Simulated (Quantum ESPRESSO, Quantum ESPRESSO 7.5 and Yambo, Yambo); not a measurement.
# MoS2 (2H monolayer): G0W0 with and without spin-orbit coupling

Aim: spinor G0W0 for MoS2 (2H monolayer) beside the scalar-relativistic result.

Calculated with Quantum ESPRESSO 7.5 and Yambo 5.3.0; PBE and many-body steps on it, plane waves.

**The experiments to reproduce.**

- Gap 2.161 ± 0.003 eV: free-particle direct gap at K; magneto-absorption of Rydberg excitons; 4 K; monolayer (exfoliated monolayer encapsulated in hBN, sample 1) (“Revealing exciton masses and dielectric properties of monolayer semiconductors with high magnetic fields”, 2019, pmc:6744484).

- Gap 1.7 eV: STS gap over single and lateral double sulfur vacancies; scanning tunnelling spectroscopy; 4.3 K; monolayer on graphite (“Probing the Relationship between Defects and Enhanced Mobility in MoS2 Monolayers Grown by Mo Foil”, 2024, arxiv:2405.17373).

- Gap 2.44 eV: quasiparticle gap onset from absorbance critical point analysis; optical absorbance, critical point analysis; 300 K; monolayer (exfoliated monolayer on SiO2/Si) on SiO2 (“Impact of intrinsic and extrinsic imperfections on the electronic and optical properties of MoS2”, 2019, arxiv:1905.01242).

- Gap 1.82 eV: optical gap, PL emission peak (excitonic); photoluminescence; monolayer (CVD-grown monolayer on SiO2/Si) on SiO2/Si (“Unraveling electronic structure of GeS through ARPES and its correlation with anisotropic optical and transport behavior”, 2024, arxiv:2405.14817).

- Gap 1.84 eV: optical direct gap from PL peak (excitonic emission); photoluminescence, 532 nm laser; monolayer (CVD-grown monolayer) (“Toward Ideal Low‐Frequency Noise in Monolayer CVD MoS2 FETs: Influence of van der Waals Junctions and Sulfur Vacancy Management”, 2024, pmc:11267264).

This is a selection; 32 further reports are not listed.

## (1) The starting structure

The cell holds 3 atoms: 1 Mo and 2 S. Cell: a = 3.185 Å, b = 3.185 Å, c = 16.000 Å, α = 90.0°, β = 90.0°, γ = 120.0°. Vacuum lies along c.

The structure was relaxed with PBE. The runs that relaxed it are not among those shown.

## (2) Empty states on the mesh, 6×6×1 mesh, 89 bands

This step: Quantum ESPRESSO 7.5; DFT, PBE, plane waves, norm-conserving pseudopotentials.

The sums over transitions need many empty states on a uniform mesh; this step solves for them.

File pw.in:

```
&control
  calculation = 'nscf'
  prefix = 'x'
  outdir = 'o'
  pseudo_dir = 'pseudo'
/
&system
  ibrav = 0
  nat = 3
  ntyp = 2
  ecutwfc = 72.0
  nbnd = 89
  force_symmorphic = .true.
/
&electrons
  conv_thr = 1e-9
  electron_maxstep = 80
  diago_full_acc = .true.
  diago_thr_init = 5e-6
/
ATOMIC_SPECIES
  Mo 95.95 Mo.upf
  S 32.06 S.upf
CELL_PARAMETERS angstrom
  3.1851812601 -0.0000000000 0.0000000000
  -1.5925906300 2.7584478869 0.0000000000
  0.0000000000 0.0000000000 16.0000000000
ATOMIC_POSITIONS crystal
  Mo 0.3333333333 0.6666666667 0.5000000000
  S 0.6666666667 0.3333333333 0.5976880399
  S 0.6666666667 0.3333333333 0.4023119601
K_POINTS automatic
  6 6 1 0 0 0
```

Command:

```bash
$ OMP_NUM_THREADS=1 mpirun -n 4 pw.x -nk 4 -in pw.in > pw.out
```

What it wrote:

```text
Program PWSCF v.7.5 starts

     This program is part of the open-source Quantum ESPRESSO suite
     for quantum simulation of materials; please cite
         "P. Giannozzi et al., J. Phys.:Condens. Matter 21 395502 (2009);
         "P. Giannozzi et al., J. Phys.:Condens. Matter 29 465901 (2017);
         "P. Giannozzi et al., J. Chem. Phys. 152 154105 (2020);
     in publications or presentations arising from this work. More details at

     Atomic positions and unit cell read from directory:
     o/x.save/

     Message from routine setup:
[...]
35.3790

          k = 0.0000 0.3849 0.0000 (  9806 PWs)   bands (ev):

[...]
32.1941  33.4460  33.6152  34.0433  34.1955  34.2872  34.7036  34.8628
    35.2330  35.4654  36.0753  36.2902  36.3756  36.4489  37.3139  37.3980
    38.0085

          k = 0.0000-0.5774 0.0000 (  9802 PWs)   bands (ev):

     [... further k-points ...]

     highest occupied, lowest unoccupied level (ev):     0.2653    1.9227

     XML data file, pseudopotentials, collected wavefunctions

=------------------------------------------------------------------------------=
   JOB DONE.
=------------------------------------------------------------------------------=
```

It took 20 s on 4 MPI ranks of Arm Neoverse V1, shared host; peak memory 0.58 GiB; 79 s of CPU time.

Numbers from this step:

- gap: 1.657 eV
- k of the valence top: 0, 0, 0
- k of the conduction bottom: 0.3333, 0.3333, 0
- least direct gap: 1.676 eV
- k points computed: 7
- lowest point of the top converged band, above the valence top: 34.78 eV

On this mesh the gap is 1.657 eV.

The density comes from a self-consistent run that is not shown.

## (3) Conversion and set-up

This step: Yambo 5.3.0; conversion and set-up on PBE, plane waves, norm-conserving pseudopotentials.

The states are converted to the many-body program's format and the q mesh is built.

Command:

```bash
$ (cd o/x.save; p2y > p2y.log; mv SAVE ../..); yambo > setup.log
```

What it wrote:

```text
 Yambo, version 5.3.0

 [02] CORE Variables Setup
 =========================

  [02.01] Unit cells
  ==================

  Cell kind             :  HCP
  Atoms in the cell     :  Mo  S
  number of Mo atoms    :  1
  number of S  atoms    :  2

  List of atomic masses
  Mass of Mo    :  95.95000
  Mass of S     :  32.06000

  List of atomic coordinates    : [cc]
  Mo1       : -0.23797E-09   3.4751       15.118      order 1
  S1       :   3.00956   1.73757  18.07147  order 2
  S2       :   3.00956   1.73757  12.16415  order 3

[...]
BZ  Q-points                                      :   36

 K/Q-points units:
 rlu = crystal or reduced units; cc = cartesian coordinates; iku = interal k-units

 Q [1]          [rlu]:  0.000000  0.000000  0.000000
 Q [2]          [rlu]:  0.21255E-16  0.16667       0.0000
 Q [3]          [rlu]:  0.42510E-16  0.33333       0.0000
 Q [4]          [rlu]: -0.63764E-16 -0.50000       0.0000
 Q [5]          [rlu]:  0.166667  0.166667  0.000000
 Q [6]          [rlu]:  0.166667  0.333333  0.000000
 Q [7]          [rlu]:  0.333333  0.333333  0.000000

  [03.01] X indexes
  =================

   [03.01.01] Sigma indexes
   ========================

 [06] Game Over & Game summary
```

## (4) Scalar-relativistic

G0W0 replaces the xc potential by the self-energy, built once from these orbitals. Only a window of levels is corrected, while the sums run over the empty bands that the input names.

This step: G0W0 on PBE, plane waves, norm-conserving pseudopotentials.

File gw1.in:

```
HF_and_locXC
gw0
dyson
ppa
em1d
rim_cut
rim_w
RandQpts= 3000000
RandGvec= 100 RL
CUTGeo= "slab z"
RandGvecW= 9 RL
EXXRLvcs= 72 Ry
VXCRLvcs= 288 Ry
Chimod= "HARTREE"
% BndsRnXp
 1 | 89 |
%
NGsBlkXp= 9.5 Ry
% LongDrXp
 1 | 1 | 0 |
%
% GbndRnge
 1 | 89 |
%
DysSolver= "n"
ExtendOut
PPAPntXp= 27.21138 eV
% QPkrange
 1 | 1 | 12 | 15 |
 7 | 7 | 12 | 15 |
%
```

Command:

```bash
$ OMP_NUM_THREADS=1 mpirun -n 4 yambo -F gw1.in -J gw1 -C gw1 > gw1.log
```

What it wrote:

```text
 Yambo, version 5.3.0

 [02] CORE Variables Setup
 =========================

  [... cell, symmetries and grids as in the set-up ...]

  [02.05] Energies & Occupations
  ==============================

  [X] === General ===
  [X] Electronic Temperature                        :  0.000000  0.000000 [eV K]
  [X] Bosonic    Temperature                        :  0.000000  0.000000 [eV K]
  [X] Finite Temperature mode                       : no
  [X] El. density                                   :  0.18495E+24 [cm-3]
  [X] Fermi Level                                   :  0.265295 [eV]

  [X] === Gaps and Widths ===
  [X] Conduction Band Min                           :  1.657368 [eV]
  [X] Valence Band Max                              :  0.000000 [eV]
  [X] Filled Bands                                  :  13
  [X] Empty Bands                                   :   14   89
  [X] Direct Gap                                    :  1.675666 [eV]
  [X] Direct Gap localized at k                     :   7
  [X] Indirect Gap                                  :  1.657368 [eV]
  [X] Indirect Gap between kpts                     :   1   7
  [X] Last valence band width                       :  0.962486 [eV]
  [X] 1st conduction band width                     :  1.095029 [eV]

 [03] Transferred momenta grid and indexing
 ==========================================

 IBZ Q-points                                      :   7
 BZ  Q-points                                      :   36

 K/Q-points units:
 rlu = crystal or reduced units; cc = cartesian coordinates; iku = interal k-units

 Q [1]          [rlu]:  0.000000  0.000000  0.000000
 Q [2]          [rlu]:  0.21255E-16  0.16667       0.0000
 Q [3]          [rlu]:  0.42510E-16  0.33333       0.0000
 Q [4]          [rlu]: -0.63764E-16 -0.50000       0.0000
 Q [5]          [rlu]:  0.166667  0.166667  0.000000
 Q [6]          [rlu]:  0.166667  0.333333  0.000000
 Q [7]          [rlu]:  0.333333  0.333333  0.000000

 [04] Coloumb potential Random Integration (RIM)
 ===============================================

 Performing RIM of v_slab

  [04.01] RIM initialization
  ==========================

  * Diagonal components only detected *

  8 x (sBL volume)        :  0.058105 [a.u.]
  sBZ random points       :  3000000
  Points outside the sBZ  :  24000829
  RL volume               :  0.261471 [a.u.]
  Integrated volume       :  0.261462 [a.u.]

  [04.02] RIM integrals
  =====================

  Gamma point sphere radius             :  0.047170 [a.u.]
  Points outside the sphere             :  2398884
  [Int_sBZ(q=0) 1/q^2]*(Vol_sBZ)^(-1/3) =:  7.613554
                                 should be <:  7.795600

  Summary of Coulomb integrals for non-metallic bands |Q|[au] RIM/Bare

  Q [1] 0.100000E-4 0.976648 * Q [2] 0.200893 1.066529
  Q [5] 0.347957 1.040626 * Q [3] 0.401786 1.032674
  Q [6] 0.531513 1.019833 * Q [4] 0.602679 1.015592
  Q [7] 0.695914 1.011635
  Non-periodic chartesian directions : none
  Optical renormalization            :  30.23562 [au]
  Polarizability dimension           : length

 [05] Coloumb potential CutOffslab
 =================================

 Cut directionsZ
 Slab Cutoff:Z
 Symmetry test passed : yes

 [06] Dipoles
 ============

  [06.01] Setup: observables and procedures
  =========================================

  [WARNING] [x,Vnl] slows the Dipoles computation. To neglect it rename the ns.kb_pp file

 [07] Dynamic Dielectric Matrix (PPA)
 ====================================

 [WR./gw1//ndb.pp]---------------------------------------------------------------
  Brillouin Zone Q/K grids (IBZ/BZ)                :    7   36    7   36
  RL vectors                                       :  12105 [WF]
  Coulomb cutoff potential                         : slab z
  Electronic Temperature                           :  0.000000 [K]
  Bosonic    Temperature                           :  0.000000 [K]
  PPA    diel. fun.  energies                      : Perdew, Burke & Ernzerhof(X)+Perdew, Burke & Ernzerhof(C)
[...]
E_xc :  -24.84286 [Ry]

  Local XC kind (lXC) : Perdew, Burke & Ernzerhof(X)+Perdew, Burke & Ernzerhof(C)
  Non-Local XC kind (nlXC) : Hartree-Fock

  Corrections @ K [1] :  [eV]
 <12|nlXC|12> = -17.83049  0.38304E-17 <12|lXC|12> = -16.07673  0.11061E-31
 <13|nlXC|13> = -16.33798  0.20587E-16 <13|lXC|13> = -15.34935 -0.75527E-15
 <14|nlXC|14> = -11.15462 -0.19488E-17 <14|lXC|14> = -15.61705  0.75527E-15
 <15|nlXC|15> = -11.15461 -0.27365E-17 <15|lXC|15> = -15.61705  0.37763E-15

  Corrections @ K [7] :  [eV]
 <12|nlXC|12> = -17.62197  0.36190E-17 <12|lXC|12> = -14.49070  0.21925E-31
 <13|nlXC|13> = -16.85913  0.13301E-16 <13|lXC|13> = -16.36297  0.28323E-15
 <14|nlXC|14> = -13.44913  0.85344E-17 <14|lXC|14> = -17.57915  0.47204E-15
 <15|nlXC|15> = -10.37566  0.16393E-17 <15|lXC|15> = -15.33098 -0.94408E-16

  [08.01] Hartree-Fock occupations report
  =======================================

  [Hartree-Fock] === General ===
  [Hartree-Fock] Electronic Temperature             :  0.000000  0.000000 [eV K]
  [Hartree-Fock] Bosonic    Temperature             :  0.000000  0.000000 [eV K]
  [Hartree-Fock] Finite Temperature mode            : no
  [Hartree-Fock] El. density                        :  0.18495E+24 [cm-3]
  [Hartree-Fock] Fermi Level                        :  0.265295 [eV]

  [Hartree-Fock] === Gaps and Widths ===
  [Hartree-Fock] Conduction Band Min                :  1.934143 [eV]
  [Hartree-Fock] Valence Band Max                   : -0.286819 [eV]
  [Hartree-Fock] Filled Bands                       :  13
  [Hartree-Fock] Empty Bands                        :   14   89
  [Hartree-Fock] Direct Gap                         :  2.581986 [eV]
  [Hartree-Fock] Direct Gap localized at k          :  2
  [Hartree-Fock] Indirect Gap                       :  2.220963 [eV]
  [Hartree-Fock] Indirect Gap between kpts          :   2   5
  [Hartree-Fock] Last valence band width            :  0.701810 [eV]
  [Hartree-Fock] 1st conduction band width          :  5.280692 [eV]

 [09] Dyson equation: Newton solver
 ==================================

  [09.01] RIM-W interpolation
  ===========================

  [WARNING] RIM-W works only for 2D semiconductors with slab cutoff
  Found compatible q grid: 2D
  q_min[ 1 ]:  0.16667      0.49467E-11   0.0000     [rlu]
   0.166667  0.083333  0.000000 [iku]
  q_min[ 2 ]:  0.21255E-16  0.16667       0.0000     [rlu]
   0.21255E-16  0.16667       0.0000     [iku]
  G-vectors :   9
  G-vectors loaded:   65
  Number of interpolated frequencies:  2

  Evaluating coefficients q = 0
  Evaluating coefficients q = 0

  [09.02] RIM-W integrals
  =======================

  8 x (sBL volume)        :  0.058105 [a.u.]
  sBZ random points       :  3000000
  Points outside the sBZ  :  24000829
  RL volume               :  0.261471 [a.u.]
  Integrated volume       :  0.261462 [a.u.]

  [09.03] RIM integrals
  =====================

  Comparison between head Wc = W - v averages: < Wc > [au] RIM-W/RIM

   < -Wc [Q = 1] > 0.420788E-1 0.604165E-4 * < -Wc [Q = 2] > 0.005294 0.005078
   < -Wc [Q = 3] > 0.914153E-3 0.895638E-3 * < -Wc [Q = 4] > 0.307879E-3 0.304577E-3
   < -Wc [Q = 5] > 0.001334 0.001300 * < -Wc [Q = 6] > 0.435387E-3 0.430332E-3
   < -Wc [Q = 7] > 0.207551E-3 0.206136E-3

  Comparison between head Wc = W - v averages: < Wc > [au] RIM-W/RIM

   < -Wc [G = 1,G`=0] > 0.420788E-1 0.604165E-4 * < -Wc [G = 2,G`=0] >-0.002931 0.000000
   < -Wc [G = 3,G`=0] >-0.002931 0.000000 * < -Wc [G = 4,G`=0] > 0.518622E-4  0.00000
   < -Wc [G = 5,G`=0] > 0.518622E-4  0.00000 * < -Wc [G = 6,G`=0] > 0.166584E-3  0.00000
   < -Wc [G = 7,G`=0] > 0.166584E-3  0.00000 * < -Wc [G = 8,G`=0] >-0.394941E-4  0.00000
   < -Wc [G = 9,G`=0] >-0.394941E-4  0.00000

 [10] G0W0 (W PPA)
 =================

 [  GW  ] Bands range     :    1   89
 [GW/PPA] G damping       :  0.100000 [eV]

 QP @ state[ 1 ] K range:  1  1
 QP @ state[ 1 ] b range:  12  15
 QP @ state[ 2 ] K range:   7   7
 QP @ state[ 2 ] b range:  12  15

  Sc/G bands                                       :    1   89
  Sc/G damping                                     :  0.100000 ev
  Sc bands terminator                              : no
  Sx RL components                                 :   9759

  QP @ state[ 1 ] K range                          :  1  1
  QP @ state[ 1 ] b range                          :  12  15
  QP @ state[ 2 ] K range                          :   7   7
  QP @ state[ 2 ] b range                          :  12  15
  GF energies kind                                 : Perdew, Burke & Ernzerhof(X)+Perdew, Burke & Ernzerhof(C)
  GF WF`s kind                                     : Perdew, Burke & Ernzerhof(X)+Perdew, Burke & Ernzerhof(C)
  Xs energies kind                                 : Perdew, Burke & Ernzerhof(X)+Perdew, Burke & Ernzerhof(C)
  Xs WF`s kind                                     : Perdew, Burke & Ernzerhof(X)+Perdew, Burke & Ernzerhof(C)

 [14] Game Over & Game summary
```

Hardware: 4 MPI ranks.

Numbers from this step:

```yaml
g0w0_gap_on_the_points_computed: 2.605 eV
starting_gap_on_the_mesh: 1.657 eV
k_of_the_valence_top: 0.3333, 0.3333, 0
k_of_the_conduction_bottom: 0.3333, 0.3333, 0
least_direct_g0w0_gap_on_the_computed_points: 2.605 eV
z_at_the_valence_top: 0.7384
z_at_the_conduction_bottom: 0.7336
```

The gap on the mesh goes from 1.66 eV to 2.61 eV, a correction of +0.95 eV.

## (5) Empty states on the mesh, 6×6×1 mesh, 178 bands

This step: Quantum ESPRESSO 7.5; DFT, PBE with spin-orbit coupling, plane waves, norm-conserving pseudopotentials.

Changes to pw.in since step 2:

```diff
@@ -11,4 +11,6 @@
   ecutwfc = 72.0
-  nbnd = 89
+  nbnd = 178
   force_symmorphic = .true.
+  noncolin = .true.
+  lspinorb = .true.
 /
```

Command:

```bash
$ OMP_NUM_THREADS=1 mpirun -n 4 pw.x -nk 4 -in pw.in > pw.out
```

What it wrote:

```text
[banner, memory and clock lines left out]
Program PWSCF v.7.5 starts

     Atomic positions and unit cell read from directory:
     o/x.save/

     Message from routine setup:
     using ibrav=0 with symmetry is DISCOURAGED, use correct ibrav instead

     G-vector sticks info

     bravais-lattice index     =            0
     lattice parameter (alat)  =       6.0191  a.u.
     unit-cell volume          =     948.6708 (a.u.)^3
     number of atoms/cell      =            3
     number of atomic types    =            2
     number of electrons       =        26.00
[...]
k = 0.0000 0.1925 0.0000 (  9742 PWs)   bands (ev):

[...]
[... 11 further rows ...]
[...]
35.3800  35.3800

          k = 0.0000 0.3849 0.0000 (  9806 PWs)   bands (ev):

[...]
17.7065  17.7065  18.2094  18.2094  18.4618  18.4618  20.0796  20.0796
     [... 11 further rows ...]
    36.3769  36.3769  36.4502  36.4502  37.3146  37.3146  37.3977  37.3977
    38.0085  38.0086

          k = 0.0000-0.5774 0.0000 (  9802 PWs)   bands (ev):

     [... further k-points ...]

     highest occupied, lowest unoccupied level (ev):     0.3243    1.9221

     XML data file, pseudopotentials, collected wavefunctions
```

The job ended after 2.1 min (4 MPI ranks; peak memory 1.5 GiB; 8.5 min of CPU time).

This step gave:

- gap: 1.598 eV
- k of the valence top: 0.3333, 0.3333, 0
- k of the conduction bottom: 0.3333, 0.3333, 0
- least direct gap: 1.598 eV
- k points computed: 7
- lowest point of the top converged band, above the valence top: 34.72 eV

On this mesh the gap is 1.598 eV.

The density comes from a self-consistent run that is not shown, made with spin-orbit coupling and fully relativistic files.

## (6) Conversion and set-up

This step: Yambo 5.3.0; conversion and set-up on PBE with spin-orbit coupling, plane waves, norm-conserving pseudopotentials.

Command:

```bash
$ (cd o/x.save; p2y > p2y.log; mv SAVE ../..); yambo > setup.log
```

What it wrote:

```text
 Yambo, version 5.3.0

 [02] CORE Variables Setup
 =========================

  [02.01] Unit cells
  ==================

  Cell kind             :  HCP
  Atoms in the cell     :  Mo  S
  number of Mo atoms    :  1
  number of S  atoms    :  2

  List of atomic masses
  Mass of Mo    :  95.95000
  Mass of S     :  32.06000

  List of atomic coordinates    : [cc]
  Mo1       : -0.23797E-09   3.4751       15.118      order 1
  S1       :   3.00956   1.73757  18.07147  order 2
  S2       :   3.00956   1.73757  12.16415  order 3

[...]
BZ  Q-points                                      :   36

 K/Q-points units:
 rlu = crystal or reduced units; cc = cartesian coordinates; iku = interal k-units

 Q [1]          [rlu]:  0.000000  0.000000  0.000000
 Q [2]          [rlu]:  0.21255E-16  0.16667       0.0000
 Q [3]          [rlu]:  0.42510E-16  0.33333       0.0000
 Q [4]          [rlu]: -0.63764E-16 -0.50000       0.0000
 Q [5]          [rlu]:  0.166667  0.166667  0.000000
 Q [6]          [rlu]:  0.166667  0.333333  0.000000
 Q [7]          [rlu]:  0.333333  0.333333  0.000000

  [03.01] X indexes
  =================

   [03.01.01] Sigma indexes
   ========================

 [06] Game Over & Game summary
```

(Part 1 of 2 ends here.)

[Paths, hosts, dates, memory and timing lines, banners, echoed tables and standing remarks are left out of the program output.]

[Logs are printed without paths, hosts, clocks, repeated set-up lines and the standing remarks that a program may print on its own settings, such as how far it seeks lower states.]

[Runs of the session that timed out or met a known fault of the program may be left out.]

[Hosts, paths, dates, database ids (printed as entryN), source tags and the programs' standing remarks are cut or masked in the printed files.]
